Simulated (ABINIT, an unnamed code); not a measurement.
# Cu2WS4 (P-42m): changed settings of a GW run in ABINIT, part 2 of 2

A base run on Cu2WS4 (P-42m), then changed inputs.

ABINIT 10.8.3; LDA and many-body steps on it, plane waves. Known limits of the many-body steps: not at the basis limit; d shell near the gap, gap tends to lie low; no spin-orbit coupling; coarse k mesh.

So far. Step 2 (Screening, 2×2×2 mesh, 172 bands, screening to 141.5 eV): Local fields lower ε∞ by 33 %. On a Γ-centred mesh this coarse the value itself is usually too large, while a short band sum pulls it down. Step 3 (Base): The gap on the mesh goes from 1.37 eV to 2.72 eV, a correction of +1.34 eV.

In doubt: a PseudoDojo file used here is known to give poor structures and forces, which bears on pressures, cells, forces and phonons.

### 5. Contour deformation on a plasmon-pole file

Level of this step: G0W0 on LDA, plane waves, norm-conserving pseudopotentials (ABINIT).

File run.abi:

```
acell 3*1.0 Angstrom
rprim 
  5.414008660000 0.000000000000 0.000000000000
  0.000000000000 5.414008660000 0.000000000000
  0.000000000000 0.000000000000 5.483928590000
ntypat 3
znucl 29 74 16
natom 7
typat 1 1 2 3 3 3 3
xred 
  0.000000000000 0.500000000000 0.000000000000
  0.500000000000 0.000000000000 0.000000000000
  0.000000000000 0.000000000000 0.000000000000
  0.238152940000 0.761847060000 0.235190380000
  0.761847060000 0.761847060000 0.764809620000
  0.238152940000 0.238152940000 0.764809620000
  0.761847060000 0.238152940000 0.235190380000
pp_dirpath "pseudos"
pseudos "Cu.upf, W.upf, S.upf"
ecut 38
ngkpt 2 2 2
nshiftk 1
shiftk 0 0 0
kptopt 1
chksymbreak 0
istwfk *1
occopt 1
irdwfk 1
optdriver 4
nband 172
gwcalctyp 2
ecutsigx 38
symsigma 1
nkptgw 3
kptgw 
  0.5000000000 0.5000000000 0.5000000000
  0.5000000000 0.0000000000 0.0000000000
  0.0000000000 0.0000000000 0.0000000000
bdgw 
  36 40
  37 40
  36 40
ecuteps 5.2
irdscr 1
indata_prefix "in"
outdata_prefix "out"
tmpdata_prefix "tmp"
```

The run is started by

```bash
OMP_NUM_THREADS=1 mpirun -n 4 abinit run.abi > log
```

Output:

```text
.Version 10.8.3 of ABINIT. v10.8.2 released Aug 2026.

 Symmetries : space group P-4 2 m (#111); Bravais tP (primitive tetrag.)
================================================================================
 Values of the parameters that define the memory need of the present run
     intxc =       0    ionmov =       0      iscf =       7    lmnmax =       8
     lnmax =       8     mgfft =      60  mpssoang =       4    mqgrid =    3001
     natom =       7  nloc_mem =       1    nspden =       1   nspinor =       1
    nsppol =       1      nsym =       8    n1xccc =    2501    ntypat =       3
    occopt =       1   xclevel =       1
-    mband =         172        mffmem =           1         mkmem =           2
       mpw =       12168          nfft =      216000          nkpt =           6
================================================================================
  Rough estimation (10% accuracy) of disk space for files :
================================================================================

--------------------------------------------------------------------------------
------------- Echo of variables that govern the present computation ------------
--------------------------------------------------------------------------------
 -outvars: echo values of preprocessed input variables --------
            acell      1.8897261259E+00  1.8897261259E+00  1.8897261259E+00 Bohr

             bdgw          36      40      37      40      36      40
      chksymbreak           0
             ecut      3.80000000E+01 Hartree
          ecuteps      5.20000000E+00 Hartree
         ecutsigx      3.80000000E+01 Hartree
          ecutwfn      3.80000000E+01 Hartree
-          fftalg         312
        gwcalctyp           2
           irdscr           1
[...]
setmesh: FFT mesh size selected  =    60x   60x   60
          total number of points  =       216000

 Number of electrons calculated from density =   76.0000; Expected =   76.0000
 average of density, n =  0.070063
 r_s =    1.5048
 omega_plasma =   25.5328 [eV]

 === KS Band Gaps ===
  >>>> For spin  1
   Minimum direct gap =   1.7352 [eV], located at k-point      :   0.5000  0.0000  0.0000
   Fundamental gap    =   1.3733 [eV], Top of valence bands at :   0.5000  0.5000  0.5000
                                       Bottom of conduction at :   0.5000  0.0000  0.0000
 SIGMA fundamental parameters:
 CONTOUR DEFORMATION
 number of plane-waves for SigmaX                12149
 number of plane-waves for SigmaC and W            619
 number of plane-waves for wavefunctions         12149
 number of bands                                   172
 number of independent spin polarizations            1
 number of spinorial components                      1
 number of k-points in IBZ                           6
 number of q-points in IBZ                           6
 number of symmetry operations                       8
 number of k-points in BZ                            8
 number of q-points in BZ                            8
 number of frequencies for dSigma/dE                 9
 frequency step for dSigma/dE [eV]                0.25
 number of omega for Sigma on real axis              0
 max omega for Sigma on real axis  [eV]           0.00
 zcut for avoiding poles [eV]                     0.10

 EPSILON^-1 parameters (SCR file):
 dimension of the eps^-1 matrix on file            619
 dimension of the eps^-1 matrix used               619
 number of plane-waves for wavefunctions         12149
 number of bands                                   172
 number of q-points in IBZ                           6
 number of frequencies                               2
 number of real frequencies                          1
 number of imag frequencies                          1

 matrix elements of self-energy operator (all in [eV])

 Perturbative Calculation

--- !ERROR
message: |
    Fatal error

--- !ERROR
message: |
    Fatal error

--- from the log ---
Fatal error
```

The run stopped with an error.

The fault put into this input: contour deformation on a plasmon-pole file.

### 6. The runs together

| run | mesh | bands | screening cutoff (eV) | DFT gap (eV) | gap on the mesh (eV) | direct (eV) | ε∞ used |
| --- | --- | --- | --- | --- | --- | --- | --- |
| base | 2×2×2 | 172 | 141.5 | 1.373 | 2.716 | 3.164 | 4.94 |
| smaller part of the screening matrix | 2×2×2 | 172 | 70.7 | 1.373 | 2.859 | 3.232 | 4.94 |

### 7. What came out

| Property | Result |
| --- | --- |
| base | 2.716 eV |
| smaller part of the screening matrix | 2.859 eV |
| known limits | not at the basis limit; d shell near the gap, gap tends to lie low; no spin-orbit coupling; coarse k mesh |

What this shows: Smaller part of the screening matrix: +0.143 eV against base (keys changed: ecuteps). Bands and cutoff are finite, so the gap is not at the basis limit. The miss can reach some tenths of an eV and take either sign; the mesh is an error of its own. In the G0W0 runs levels were corrected at 3 k points alone, so a gap called «on the mesh» is the least over those, and an edge elsewhere would be missed. The 2×2×2 mesh is coarse for this cell, which bears on the long-range parts of exchange and screening. A d shell, filled or nearly so, lies near the gap. One-shot GW converges very slowly in bands there, not always from below, and on a semilocal start the gap tends to come out low; starts rich in exact exchange can overshoot instead. The many-body steps are scalar-relativistic: spin-orbit coupling is not in them.

[Paths, hosts, dates, memory and timing lines, banners, echoed tables and standing remarks are left out of the program output.]

[Logs are printed without paths, hosts, clocks, repeated set-up lines and the standing remarks that a program may print on its own settings, such as how far it seeks lower states.]

[Runs of the session that timed out or met a known fault of the program may be left out.]

[Hosts, paths, dates, database ids (printed as entryN), source tags and the programs' standing remarks are cut or masked in the printed files.]

[G0W0 gaps are taken among the corrected bands and points alone; a level outside them can change the order at an edge.]

[Where the unnamed code stands beside ABINIT at settings called matched, ABINIT's density can come from a denser mesh and the files from another edition; pairs whose starting gaps differed by over 0.03 eV were left out, so agreement reads better than it is.]
